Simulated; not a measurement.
# In_Zn (+1) in a 72-atom cell of ZnO (P6_3mc), part 2 of 2

Aim: the structure, spin and electronic states of In_Zn in ZnO (P6_3mc) with charge +1. The model is a cell of 72 host atoms with 1 Zn taken out and 1 In put in.

Plane-wave PAW DFT, r2SCAN; relaxation and single points of a defect supercell at fixed charge in a uniform background.

So far: The structure; Relaxation, r2SCAN.

### 3. Single point on the relaxed structure

Level of this step: plane-wave PAW DFT, r2SCAN; single point of a charged defect supercell on the structure relaxed with r2SCAN; PAW set soft_1.

Defect states can disperse in a cell of this size, so the energy is taken again at a 2×2×2 shifted mesh, on the relaxed structure. This run also reports how far each state near the gap is spread.

The sampling is now a 2×2×2 shifted mesh.

Contents of qp1.point/input.yaml:

```yaml
crystal:
  checkpoint: "../qp1.relax.run"
  host: checkpoint
total_charge: 1
basis:
  ecutwfc: 500
  xc_grid: 2
hamiltonian:
  xc: r2scan
  pseudopotentials: { kind: paw, paw: { folder: soft_1 } }
kpoints:
  mp_grid: { grid: [2, 2, 2], shift: [0.5, 0.5, 0.5] }
scf:
  occupations: { method: fermi_dirac, width: 0.01 }
  max_iter: 80
output:
  forces: true
  eigenvalues: true
  charged_corrections:
    epsilon: [5.3, 5.3, 5.34]
    static_epsilon: [10.07, 10.07, 10.93]
    defect_position: [0.444444, 0.555556, 0.500209]
  eigenstates: { localisation: true }
  populations: true
  band_densities: [{ bands: [v1, v1] }, { bands: [c1, c1] }]
  write_density: true
  write_potential: true
  volumetric_format: npy
  elf: true
checkpoint:
  read: "../qp1.relax.run"
  write: "../qp1.point.run"
  compress: false
  write_wavefunctions: false
  write_every: 100000
```

The run is started by

```bash
> dft run input.yaml --threads 4 --pin off --max-ram 15073MiB --backend cpu --events-out ev --progress --plain --runs-dir out
```

Numbers of over 12 decimals in the logs are rounded to 6 here.

The program printed:

```text
[...]
crystal.checkpoint: the structure is that of <dir>, a `relax` run, at its step 5: its result, under r2scan at a charge of 1 e; 72 atoms read, 0 with a starting moment; crystal.structure_sha256 for this input is
[...]
Crystal: 72 atoms, lattice volume = 850.248 Å³
Basis set: ecut = 500 eV, 21561 PW (Γ), exchange–correlation on 144×144×160 points (8 copies of the dense FFT grid, shifted against one another)
Bands: 396, of which v1, the nominal top of the filled ones, is band 324 counted from 1 (323 counted from 0)
Symmetry: 1 space group operations
[...]
k-points: 4 of 8 (time reversal used)
[...]
Stability of the state it starts from, as read at its close in the unpolarized treatment: not read negative (Ritz values of 1 − χ₀K, real part plus size of imaginary part, from 0.95 to 1.1, by its mixing steps under no symmetry)
[...]
SCF iter   7: F=-142511.944992 eV  HF=-142511.944992 eV  |F-HF|=3.15e-8  |Δ(HF+E_count)|=   2.04e-8  Δρ=2.62e-6  dr2=4.39e-8  dr2_τ=2.02e-9  ethr=1.54e-11  ⟨swp⟩=8.0  Hψ=10865  notcnv=0
SCF 1 converged in 7 iterations: F = -142511.944992 eV  dr2 = 4.39e-8
[...]
SCF converged after 7 iterations
Free energy (F): -142511.944992 eV
[...]
Internal energy: -142511.944992 eV  (E = F + TS)
E sigma→0 (E₀):  -142511.944992 eV
Fermi energy:    8.009864 eV
[...]
--- Forces (eV/Å), atoms counted from 1 ---
  atom   1  Zn    -0.00664928     0.00341693     0.00607186
  atom   2  Zn     0.01068702    -0.00801373     0.00509428
  [... 8 atoms left out ...]
  atom  11  O     -0.00158564     0.01732318    -0.01761240
  [... 1 atom left out ...]
  atom  13  Zn    -0.01244305    -0.00017652     0.00618407
  [... 21 atoms left out ...]
  atom  35  O      0.00619074    -0.00643499    -0.01436231
  atom  36  O      0.00146420    -0.00094570     0.01217577
  atom  37  Zn    -0.00456644    -0.00072952     0.01004180
  atom  38  In     0.00447503    -0.00115763     0.00835368
  [... 1 atom left out ...]
  atom  40  O      0.00530143    -0.00183068    -0.01246160
  atom  41  Zn    -0.00331826     0.00823873     0.00518672
  [... 1 atom left out ...]
  atom  43  O     -0.01854300    -0.00943393    -0.01745243
  [... 1 atom left out ...]
  atom  45  Zn    -0.00648051     0.00481602     0.00282424
  [... 27 atoms left out ...]
  max |Σ_I F_I| component: 3.00e-2 eV/Å
[...]
F Makov-Payne    = n/a  (the rows are of the electrons' constant alone; dft place-levels tells what screens the charge)
[...]
--- Band table (eV) ---
[...]
[... further k-points left out ...]
--- Löwdin populations: 72 sites ---
  site symbol       q [e]
     0     Zn     10.5112
     1     Zn     10.5142
  [... 8 atoms left out ...]
    10      O      7.1269
  [... 1 atom left out ...]
    12     Zn     10.5071
  [... 21 atoms left out ...]
    34      O      7.1273
    35      O      7.2909
    36     Zn     10.5072
    37     In     11.9800
  [... 1 atom left out ...]
    39      O      7.1286
    40     Zn     10.5044
  [... 1 atom left out ...]
    42      O      7.1269
  [... 1 atom left out ...]
    44     Zn     10.5072
  [... 27 atoms left out ...]
  spilling = 0.008894 (of n_electrons = 648.000000)
--- Band densities, each state counted as filled ---
  window                                       electrons  max residual (eV)  cut levels
  bands: [v1, v1]                               2.000000            7.6e-10           0
  bands: [c1, c1]                               2.000000             2.7e-5           0
```

Elapsed: 2.7 min, on 4 threads of Arm Neoverse V2, shared host; peak memory 7.4 GiB; 10 min of CPU time.

Under r2SCAN at a 2×2×2 shifted mesh the largest force component on this structure is 0.02 eV/Å.

From eigenstates.tsv, first k-point; energies on the run's zero. The participation number counts the atoms that a state is spread over, of 72; bands count from 0.

```csv
spin,band,energy (eV),occupation,participation,largest share on,share
both,318,6.621,2.00,54.2,O4,0.04
both,319,6.674,2.00,56.4,O63,0.03
both,320,6.676,2.00,50.6,O23,0.04
both,321,6.690,2.00,52.6,O39,0.04
both,322,6.824,2.00,56.5,O51,0.03
both,323,6.903,2.00,54.0,O55,0.03
both,324,9.558,0.00,55.5,In38,0.06
both,325,10.318,0.00,42.9,In38,0.08
both,326,10.585,0.00,59.5,O19,0.03
both,327,10.785,0.00,63.6,Zn34,0.03
both,328,11.337,0.00,54.2,In38,0.04
```

Under r2SCAN at the first k-point of a 2×2×2 shifted mesh, the highest filled state is spread over 54 of 72 atoms, and the lowest empty one, 2.65 eV above it, is spread over 56 of 72 atoms.

Löwdin populations of the atoms near the centre, and their excess over far atoms of the same element, which can also hold differences between inequivalent host sites (the log counts sites from 0):

```csv
atom,distance from the centre (Å),electrons,excess
In38,0.02,11.980,-
O40,2.05,7.129,-0.182
O35,2.06,7.127,-0.183
O43,2.06,7.127,-0.183
O11,2.06,7.127,-0.183
O36,3.16,7.291,-0.019
Zn45,3.28,10.507,-0.007
Zn13,3.28,10.507,-0.007
```

Smooth density of the highest filled band in the ac plane at fractional y = 0.556, through the centre, with atoms of Zn and O and In within 0.45 Å of it.

Ten steps, logarithmic in the rise over the least value, from '0' (-0.02 × 1e-2 Å⁻³) to '9' (8.59 × 1e-2 Å⁻³), each cell a mean:
```
137851233125641233137851233
200001233200001233200001343
100000122100000122100001222
000000000000000000000000000
000000000000000000000000000
011011000011010000011111011
135653100135542000145653100
247763100135552000247763100
123232000011111000123231000
000000000000000000000000000
002210000000000000012210000
036731000001110000025741000
025520010001100011014531121
100000111000000011000000122
000000000000000000000000111
000000000000000000000000000
000000000000000000000000011
121121111121121111111121121
256663111257764111246764111
368874100257764101368874100
133242100122122000134232100
000000000000000000000000000
013321000013431000013321000
149972111138962111148973111
```
Columns run along a (9.7 Å), rows up along c (10.4 Å). Atoms in or near the plane, at fractional coordinates: Zn at (0.11, 0.00), O at (0.11, 0.19), Zn at (0.11, 0.50), O at (0.11, 0.69), Zn at (0.44, 0.00), O at (0.44, 0.20), In at (0.44, 0.50), O at (0.44, 0.70), Zn at (0.78, 0.00), O at (0.78, 0.19), Zn at (0.78, 0.50), O at (0.78, 0.69).

Smooth density of the lowest empty band in the ac plane at fractional y = 0.556, through the centre, with atoms of Zn and O and In within 0.45 Å of it.

Ten even steps from '0' (-0.75 × 1e-2 Å⁻³) to '9' (8.50 × 1e-2 Å⁻³), each cell a mean:
```
001100000000000000000100000
000100000001110000000000000
001110000011110000001100000
000111111111111111111000000
100001111111111111100001111
100100111111111111100100111
012220011012310111012210011
012431011017931011014410011
001110011012310111011110011
000001111111111111100000111
110111111221112111111001111
001111111110011111111100000
001111000110011100011100000
011111000112211000011110000
011111000112211100011110000
001111111111111111111110000
100001111110001111100000111
001100111001110111001100111
012320011013520011012310010
012320000012310000013310000
001110000001110010001110000
000000011111011111000000000
100001111111111111110001100
001111000111111000001100000
```
Columns run along a (9.7 Å), rows up along c (10.4 Å). Atoms in or near the plane, at fractional coordinates: Zn at (0.11, 0.00), O at (0.11, 0.19), Zn at (0.11, 0.50), O at (0.11, 0.69), Zn at (0.44, 0.00), O at (0.44, 0.20), In at (0.44, 0.50), O at (0.44, 0.70), Zn at (0.78, 0.00), O at (0.78, 0.19), Zn at (0.78, 0.50), O at (0.78, 0.69).

Valence density in the ac plane at fractional y = 0.556, through the centre, with atoms of Zn and O and In within 0.45 Å of it. It is the smooth field of the valence electrons, not physical close to the nuclei.

Ten steps, logarithmic in the rise over the least value, from '0' (0 e/Å³) to '9' (29 e/Å³), each cell a mean:
```
137852111137752111137852111
112321111112211111112321111
000000000000000000000000000
000000000000000000000000000
000000000000000000000000000
112321111123321111112321111
135642111136652111135642111
136652100136652000146652100
024431000023431000024431000
012210000012210000012210000
125531000135542000024641000
159962000257763100138973100
147851111146753111136862111
112311111124431111112321111
000000000000100000000000000
000000000000000000000000000
000000000000100000000000000
112321111123321111112321111
135642111136652111135642111
146652100136652100136652100
024431000023431000024431000
012210000012210000012210000
024531000025641000024531000
148962100148972100148962100
```
Columns run along a (9.7 Å), rows up along c (10.4 Å). Atoms in or near the plane, at fractional coordinates: Zn at (0.11, 0.00), O at (0.11, 0.19), Zn at (0.11, 0.50), O at (0.11, 0.69), Zn at (0.44, 0.00), O at (0.44, 0.20), In at (0.44, 0.50), O at (0.44, 0.70), Zn at (0.78, 0.00), O at (0.78, 0.19), Zn at (0.78, 0.50), O at (0.78, 0.69).

From the caveats of place-levels on the r2SCAN run of this state at a 2×2×2 shifted mesh, each cut to its opening words:

- charge +1: it parts from the run at its places by a charge that spreads by about 2.6 Å along one vector (1.5 Å or more is wide), by its potential at epsilon [5.3, 5.3, [...]
- charge +1: its displacements don't fall off away from the defect: farther atoms stand 0.015 Å off the host's places

### 4. Outcome

- charge: +1
- total moment: none, the run has no spin polarisation
- energy gained in the first finished relaxation of this state as set up: 1.60 eV, from the randomly displaced start
- largest displacement from the ideal sites: 0.09 Å
- neighbours of In38: O 2.05, O 2.05, O 2.05, O 2.07, O 3.14, Zn 3.27, Zn 3.27, Zn 3.28, Zn 3.29, Zn 3.29, Zn 3.29, Zn 3.29, Zn 3.29, Zn 3.29 Å
- move of In38 off its site: 0.02 Å
- highest filled state at the first k-point: spread over 54 of 72 atoms
- lowest empty state at the first k-point: 2.65 eV above it, spread over 56 of 72 atoms

At charge +1 the cell relaxes by 1.60 eV from its start (a figure that depends in part on that start) in its first finished relaxation; after the last one (r2SCAN) atoms stand up to 0.09 Å from the ideal sites; at the first k-point the highest filled state is spread over 54 of 72 atoms and the lowest empty one lies 2.65 eV above it. place-levels (r2SCAN) holds charge +1 at 0 μB, and puts (+1/0) at 1.28 eV (with band filling) above the valence top, with a gap of 1.23 eV. The energy fell by 1.597 eV from the randomly displaced start; against the sites as typed, O43 ends farthest off, by 0.09 Å, once the mean shift is taken out. Against a neutral run at the same places, place-levels reads the difference in charge as wide (2.62 Å where it is widest against the cell, wide from 1.46 Å); the carrier so read can be that of either run. Keep in mind: r2SCAN makes the gap too small and tends to spread out bound carriers; spin–orbit coupling, which can matter with heavy atoms, is left out.

[Logs are printed without paths, hosts, clocks, repeated set-up lines and the standing remarks that a program may print on its own settings, such as how far it seeks lower states.]

[Hosts, paths, dates, database ids (printed as entryN), source tags and the programs' standing remarks are cut or masked in the printed files.]

[A defect's name tells the site on which it was built; relaxed atoms can leave that site.]

[For some hosts the program warned that the k-mesh of the response run may be too coarse for force constants and the static dielectric constant; such warnings are not shown here.]
